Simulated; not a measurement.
# Collinear magnetic orders of KCrO2, part 2 of 2

A self-consistent run ends on one state, which hangs on the start. Several orders of KCrO2 are therefore started and their energies compared.

Plane-wave spin-polarised DFT; first run at LDA with U = 3.5 eV on Cr d; each input names its own settings.

So far, largest site moment (μB): step 2 (run 1 (ferro +)) 2.53; step 3 (start 2: antiferro q=(0,1/2,1/2) +−) 2.49; step 4 (run 3 (antiferro q=(0,0,1/2) +−)) 2.49.

In doubt: couplings from runs with rigid moments are approximate, which bears on exchange couplings and what follows from them.

## 5. Run 4 (antiferro q=(1/2,1/2,1/2) +−)

Level of this step: LDA with U = 3.5 eV on Cr d; plane-wave spin-polarised DFT, collinear, default PAW files, self-consistent single point.

The density is converged from the given moments; the state reached depends on that start.

The shells start from the occupation matrices of the lowest run so far, in the hope that the orders share one orbital state.

The cell is doubled to 8 atoms to hold this order.

This run holds the same structure in another cell (a 6.218 → 12.435 Å, b 6.218 → 12.057 Å, c 12.435 → 12.057 Å, α 28.3 → 14.5°, β 28.3 → 14.2°, γ 28.3 → 14.2°).

Contents of input.yaml:

```yaml
crystal:
  lattice:
    - [3.04425, 1.757598557, 11.9281333334]
    - [0.0, 1.757598557, 11.9281333334]
    - [1.522125, -0.8787992785, 11.9281333334]
  atoms:
    - { symbol: K, position: [0.0, 0.0, 0.0] }
    - { symbol: K, position: [0.5, 0.0, 0.0] }
    - { symbol: Cr, position: [0.75, 0.5, 0.5], spin: 3.0 }
    - { symbol: Cr, position: [0.25, 0.5, 0.5], spin: -3.0 }
    - { symbol: O, position: [0.88795, 0.2241, 0.2241] }
    - { symbol: O, position: [0.38795, 0.2241, 0.2241] }
    - { symbol: O, position: [0.61205, 0.7759, 0.7759] }
    - { symbol: O, position: [0.11205, 0.7759, 0.7759] }
magnetization:
  spin_polarized: true
kpoints:
  mp_grid: { grid: [5, 10, 10] }
hamiltonian:
  xc: lda
  hubbard:
    occupation_matrices:
      a1_more:
        matrix:
          - [0.9895, 0.0, 0.0, 0.0, 0.0]
          - [0.0, 0.6065, 0.0, 0.0, 0.3097]
          - [0.0, 0.0, 0.6065, 0.3097, 0.0]
          - [0.0, 0.0, 0.3097, 0.739, 0.0]
          - [0.0, 0.3097, 0.0, 0.0, 0.739]
      a1_less:
        matrix:
          - [0.0797, 0.0, 0.0, 0.0, 0.0]
          - [0.0, 0.1654, 0.0, 0.0, -0.0697]
          - [0.0, 0.0, 0.1654, -0.0697, 0.0]
          - [0.0, 0.0, -0.0697, 0.1436, 0.0]
          - [0.0, -0.0697, 0.0, 0.0, 0.1436]
    sites:
      - { site: 2, l: d, u_eff: 3.5, starting_ns: [{ spin: up, occupation_matrix: a1_more }, { spin: down, occupation_matrix: a1_less }] }
      - { site: 3, l: d, u_eff: 3.5, starting_ns: [{ spin: up, occupation_matrix: a1_less }, { spin: down, occupation_matrix: a1_more }] }
scf:
  occupations: { method: fermi_dirac, width: 0.1 }
  lower_state_search: "off"
checkpoint:
  write: ground.run
  compress: false
  write_wavefunctions: false
  write_every: 100000
```

On the command line:

```
$ dft run input.yaml --threads 2 --pin off --max-ram 5120MiB --backend cpu --events-out ev --progress --plain --runs-dir out
```

Numbers of over 12 decimals in the logs are rounded to 6 here.

Output:

```text
[...]
Crystal: 8 atoms, lattice volume = 95.733 Å³
Basis set: ecut = 420 eV, 1869 PW (Γ)
Bands: 46, of which v1, the nominal top of the filled ones, is band 35 counted from 1 (34 counted from 0)
Symmetry: 12 space group operations
[...]
k-points: 58 of 500
[...]
Starting moments: Σ|m| = 6 μB on 2 of 8 sites
[...]
Free energy (F): -11859.987521 eV
[...]
Internal energy: -11859.987520 eV  (E = F + TS)
E sigma→0 (E₀):  -11859.987521 eV
Entropy (-TS):   -0.000001 eV (-0.000 meV/atom)
Fermi energy:    11.201199 eV
[...]
--- Specified on-site occupations, and those of the state reported ---
  electrons in the specified blocks: 8.7564 specified, 8.7558 found
[...]
Occupation matrices written to <dir>
[key lines of the parts left out:]
SCF converged after 13 iterations
Magnetization: 0.0000 μB (35.0000 up, 35.0000 down)
```

Wall time 12 s (2 threads of Arm Neoverse V2, shared host); peak memory 0.98 GiB.

The run ends antiferromagnetic, with moments up to 2.53 μB.

## 6. Run 5 (ferro +)

The same order again, its shells started from the orbital state of the lowest run.

Contents of input.yaml:

```yaml
crystal:
  lattice:
    - [1.522125, 0.8787992785, 5.9640666667]
    - [-1.522125, 0.8787992785, 5.9640666667]
    - [0.0, -1.757598557, 5.9640666667]
  atoms:
    - { symbol: K, position: [0.0, 0.0, 0.0] }
    - { symbol: Cr, position: [0.5, 0.5, 0.5], spin: 3.0 }
    - { symbol: O, position: [0.2241, 0.2241, 0.2241] }
    - { symbol: O, position: [0.7759, 0.7759, 0.7759] }
magnetization:
  spin_polarized: true
kpoints:
  mp_grid: { grid: [10, 10, 10] }
hamiltonian:
  xc: lda
  hubbard:
    occupation_matrices:
      a1_more:
        matrix:
          - [0.9895, 0.0, 0.0, 0.0, 0.0]
          - [0.0, 0.6064, 0.0, 0.0, 0.3097]
          - [0.0, 0.0, 0.6064, 0.3097, 0.0]
          - [0.0, 0.0, 0.3097, 0.739, 0.0]
          - [0.0, 0.3097, 0.0, 0.0, 0.739]
      a1_less:
        matrix:
          - [0.0798, 0.0, 0.0, 0.0, 0.0]
          - [0.0, 0.1654, 0.0, 0.0, -0.0697]
          - [0.0, 0.0, 0.1654, -0.0697, 0.0]
          - [0.0, 0.0, -0.0697, 0.1436, 0.0]
          - [0.0, -0.0697, 0.0, 0.0, 0.1436]
    sites:
      - { site: 1, l: d, u_eff: 3.5, starting_ns: [{ spin: up, occupation_matrix: a1_more }, { spin: down, occupation_matrix: a1_less }] }
scf:
  occupations: { method: fermi_dirac, width: 0.1 }
  lower_state_search: "off"
checkpoint:
  write: ground.run
  compress: false
  write_wavefunctions: false
  write_every: 100000
```

Output:

```text
[...]
Crystal: 4 atoms, lattice volume = 47.867 Å³
Basis set: ecut = 420 eV, 949 PW (Γ), FFT grids on a1−a3, a2−a3, a3
Bands: 23, of which v1, the nominal top of the filled ones, is band 18 counted from 1 (17 counted from 0)
Symmetry: 12 space group operations
[...]
k-points: 116 of 1000
[...]
Starting moments: Σ|m| = 3 μB on 1 of 4 sites
[...]
Free energy (F): -5929.993563 eV
[...]
Internal energy: -5929.993563 eV  (E = F + TS)
E sigma→0 (E₀):  -5929.993563 eV
Entropy (-TS):   -0.000001 eV (-0.000 meV/atom)
Fermi energy:    11.193821 eV
[...]
--- Specified on-site occupations, and those of the state reported ---
  electrons in the specified blocks: 4.3781 specified, 4.3779 found
[...]
Occupation matrices written to <dir>
[key lines of the parts left out:]
SCF converged after 12 iterations
Magnetization: 3.0000 μB (19.0000 up, 16.0000 down)
```

Wall time 6.9 s (2 threads); peak memory 0.49 GiB; 13 s of CPU time.

The run ends ferromagnetic, with moments up to 2.53 μB.

It ends on the same state as the earlier run of this order.

## 7. Run 6 (antiferro q=(0,0,1/2) +−)

The same order again, its shells started from the orbital state of the lowest run.

input.yaml, as its differences from that of step 6:

```diff
@@ -4,8 +4,12 @@
     - [-1.522125, 0.8787992785, 5.9640666667]
-    - [0.0, -1.757598557, 5.9640666667]
+    - [0.0, -3.515197114, 11.9281333334]
   atoms:
     - { symbol: K, position: [0.0, 0.0, 0.0] }
-    - { symbol: Cr, position: [0.5, 0.5, 0.5], spin: 3.0 }
-    - { symbol: O, position: [0.2241, 0.2241, 0.2241] }
-    - { symbol: O, position: [0.7759, 0.7759, 0.7759] }
+    - { symbol: K, position: [0.0, 0.0, 0.5] }
+    - { symbol: Cr, position: [0.5, 0.5, 0.25], spin: 3.0 }
+    - { symbol: Cr, position: [0.5, 0.5, 0.75], spin: -3.0 }
+    - { symbol: O, position: [0.2241, 0.2241, 0.11205] }
+    - { symbol: O, position: [0.2241, 0.2241, 0.61205] }
+    - { symbol: O, position: [0.7759, 0.7759, 0.38795] }
+    - { symbol: O, position: [0.7759, 0.7759, 0.88795] }
 magnetization:
@@ -13,3 +17,3 @@
 kpoints:
-  mp_grid: { grid: [10, 10, 10] }
+  mp_grid: { grid: [10, 10, 5] }
 hamiltonian:
@@ -33,3 +37,4 @@
     sites:
-      - { site: 1, l: d, u_eff: 3.5, starting_ns: [{ spin: up, occupation_matrix: a1_more }, { spin: down, occupation_matrix: a1_less }] }
+      - { site: 2, l: d, u_eff: 3.5, starting_ns: [{ spin: up, occupation_matrix: a1_more }, { spin: down, occupation_matrix: a1_less }] }
+      - { site: 3, l: d, u_eff: 3.5, starting_ns: [{ spin: up, occupation_matrix: a1_less }, { spin: down, occupation_matrix: a1_more }] }
 scf:
```

Output:

```text
[...]
Crystal: 8 atoms, lattice volume = 95.733 Å³
Basis set: ecut = 420 eV, 1883 PW (Γ), FFT grids on a1−a2, a2, −a1−a2+a3
Bands: 46, of which v1, the nominal top of the filled ones, is band 35 counted from 1 (34 counted from 0)
Symmetry: 4 space group operations
[...]
k-points: 141 of 500
[...]
Starting moments: Σ|m| = 6 μB on 2 of 8 sites
[...]
Free energy (F): -11859.965509 eV
[...]
Internal energy: -11859.965509 eV  (E = F + TS)
E sigma→0 (E₀):  -11859.965509 eV
Entropy (-TS):   -0.000001 eV (-0.000 meV/atom)
Fermi energy:    11.098155 eV
[...]
--- Specified on-site occupations, and those of the state reported ---
  electrons in the specified blocks: 8.7562 specified, 8.7572 found
[...]
Occupation matrices written to <dir>
[key lines of the parts left out:]
SCF converged after 13 iterations
Magnetization: 0.0000 μB (35.0000 up, 35.0000 down)
```

Run time: 23 s. Hardware: 2 threads; peak memory 1.1 GiB; 45 s of CPU time.

The run ends antiferromagnetic, with moments up to 2.49 μB, 2.70 meV an atom above the first run in free energy.

It ends on the same state as the earlier run of this order.

## 8. Start 7: antiferro q=(0,1/2,1/2) +−

An open shell under U can end in several orbital states, so this order is run again from the occupation matrices of the lowest run so far.

input.yaml, the sections that differ from step 7:

```yaml
crystal:
  lattice:
    - [1.522125, 0.8787992785, 5.9640666667]
    - [-3.04425, 1.757598557, 11.9281333334]
    - [-1.522125, -0.8787992785, 11.9281333334]
  atoms:
    - { symbol: K, position: [0.0, 0.0, 0.0] }
    - { symbol: K, position: [0.0, 0.5, 0.0] }
    - { symbol: Cr, position: [0.5, 0.0, 0.5], spin: 3.0 }
    - { symbol: Cr, position: [0.5, 0.5, 0.5], spin: -3.0 }
    - { symbol: O, position: [0.2241, 0.0, 0.2241] }
    - { symbol: O, position: [0.2241, 0.5, 0.2241] }
    - { symbol: O, position: [0.7759, 0.0, 0.7759] }
    - { symbol: O, position: [0.7759, 0.5, 0.7759] }
kpoints:
  mp_grid: { grid: [10, 5, 10] }
# magnetization, hamiltonian, scf, checkpoint: as in step 7
```

Output:

```text
[...]
Crystal: 8 atoms, lattice volume = 95.733 Å³
Basis set: ecut = 420 eV, 1893 PW (Γ), FFT grids on a1, a2−a3, −2a1+a3
Bands: 46, of which v1, the nominal top of the filled ones, is band 35 counted from 1 (34 counted from 0)
Symmetry: 4 space group operations
[...]
k-points: 156 of 500
[...]
Starting moments: Σ|m| = 6 μB on 2 of 8 sites
[...]
Free energy (F): -11859.965347 eV
[...]
Internal energy: -11859.965347 eV  (E = F + TS)
E sigma→0 (E₀):  -11859.965347 eV
Entropy (-TS):   -0.000001 eV (-0.000 meV/atom)
Fermi energy:    11.092366 eV
[...]
--- Specified on-site occupations, and those of the state reported ---
  electrons in the specified blocks: 8.7562 specified, 8.7572 found
[...]
Occupation matrices written to <dir>
[key lines of the parts left out:]
SCF converged after 13 iterations
Magnetization: 0.0000 μB (35.0000 up, 35.0000 down)
```

Elapsed: 26 s, on 2 threads; peak memory 1.2 GiB.

The run ends antiferromagnetic, with moments up to 2.49 μB, 2.72 meV an atom above the first run in free energy.

It ends on the same state as the earlier run of this order.

## 9. Energies of the orders

Lowest of the starts tried; no proof of the ground state. Ranking, by row:

| typed order | final state | order kept | energy over the lowest (meV an atom) | energy (meV a magnetic atom) | largest moment (μB) | net moment (μB a cell) | atoms |
| --- | --- | --- | --- | --- | --- | --- | --- |
| antiferro q=(1/2,1/2,1/2) +- | antiferromagnetic | yes | 0 | 0 | 2.528 | 0 | 8 |
| ferro + | ferromagnetic | yes | 0.049 | 0.197 | 2.528 | 3 | 4 |
| antiferro q=(0,0,1/2) +- | antiferromagnetic | yes | 2.752 | 11.01 | 2.487 | 0 | 8 |
| antiferro q=(0,1/2,1/2) +- | antiferromagnetic | yes | 2.772 | 11.09 | 2.487 | 0 | 8 |

## 10. Check by the couplings

Couplings from a run on the lowest state (rigid moments), the nearest shells, then any above a tenth of the largest J:

```csv
pair,distance (Å),mean J (meV),range within the shell (meV)
Cr–Cr,3.04,1.70,0
Cr–Cr,5.27,-0.00363,0
Cr–Cr,6.09,-0.305,0
Cr–Cr,6.22,-0.00583,0
Cr–Cr,6.92,-0.00749,0
Cr–Cr,7.56,-0.00216,0
Cr–Cr,8.05,0.00311,0
Cr–Cr,8.70,2.7e-4,0
```

With E = −Σ J e·e over ordered pairs, summed pair by pair out to 11.05 Å, the orders cost (meV a magnetic atom):

| typed order | self-consistent | from the couplings |
| --- | --- | --- |
| antiferro q=(1/2,1/2,1/2) +- | 0.0 | 0.0 |
| ferro + | 0.2 | 0.3 |
| antiferro q=(0,0,1/2) +- | 11.0 | 13.6 |
| antiferro q=(0,1/2,1/2) +- | 11.1 | 13.7 |

## 11. Summary of results

```
lowest state found                : antiferromagnetic (typed antiferro q=(1/2,1/2,1/2) +−)
largest site moment in that state : 2.53 μB
net moment a cell in that state   : 0 μB
next state                        : ferromagnetic, 0.197 meV a magnetic atom higher
```

Of the runs that finished, the antiferromagnetic state from the start «antiferro q=(1/2,1/2,1/2) +−» lies lowest, with moments up to 2.53 μB, 0.20 meV a magnetic atom below the next, a ferromagnetic state. The two lowest states lie so close that the mesh, the functional or spin–orbit coupling could swap them. The moments on Cr change by no more than 2 % between the orders, so they keep their size. The couplings rank the orders as the self-consistent runs do; the largest miss is 2.64 meV, on an order at 11.1 meV.

Caveats: Only 4 distinct collinear end states were compared; further patterns, canted and longer-period orders are not in the ranking. The cell is a database entry; whether it is the phase that this substance takes at low temperature was not checked, so the results belong to this structure alone. The program's own search for lower states was off in the run that this rests on.

[Logs and program files are shortened in this print: banners, set-up blocks, solver, clock and traceback lines can be left out without a mark of their own.]

[Logs are printed without paths, hosts, clocks, repeated set-up lines and the standing remarks that a program may print on its own settings, such as how far it seeks lower states.]

[Hosts, paths, dates, database ids (printed as entryN), source tags and the programs' standing remarks are cut or masked in the printed files.]

[Where a cell is said to come from a database of computed structures, the database is the Materials Project.]
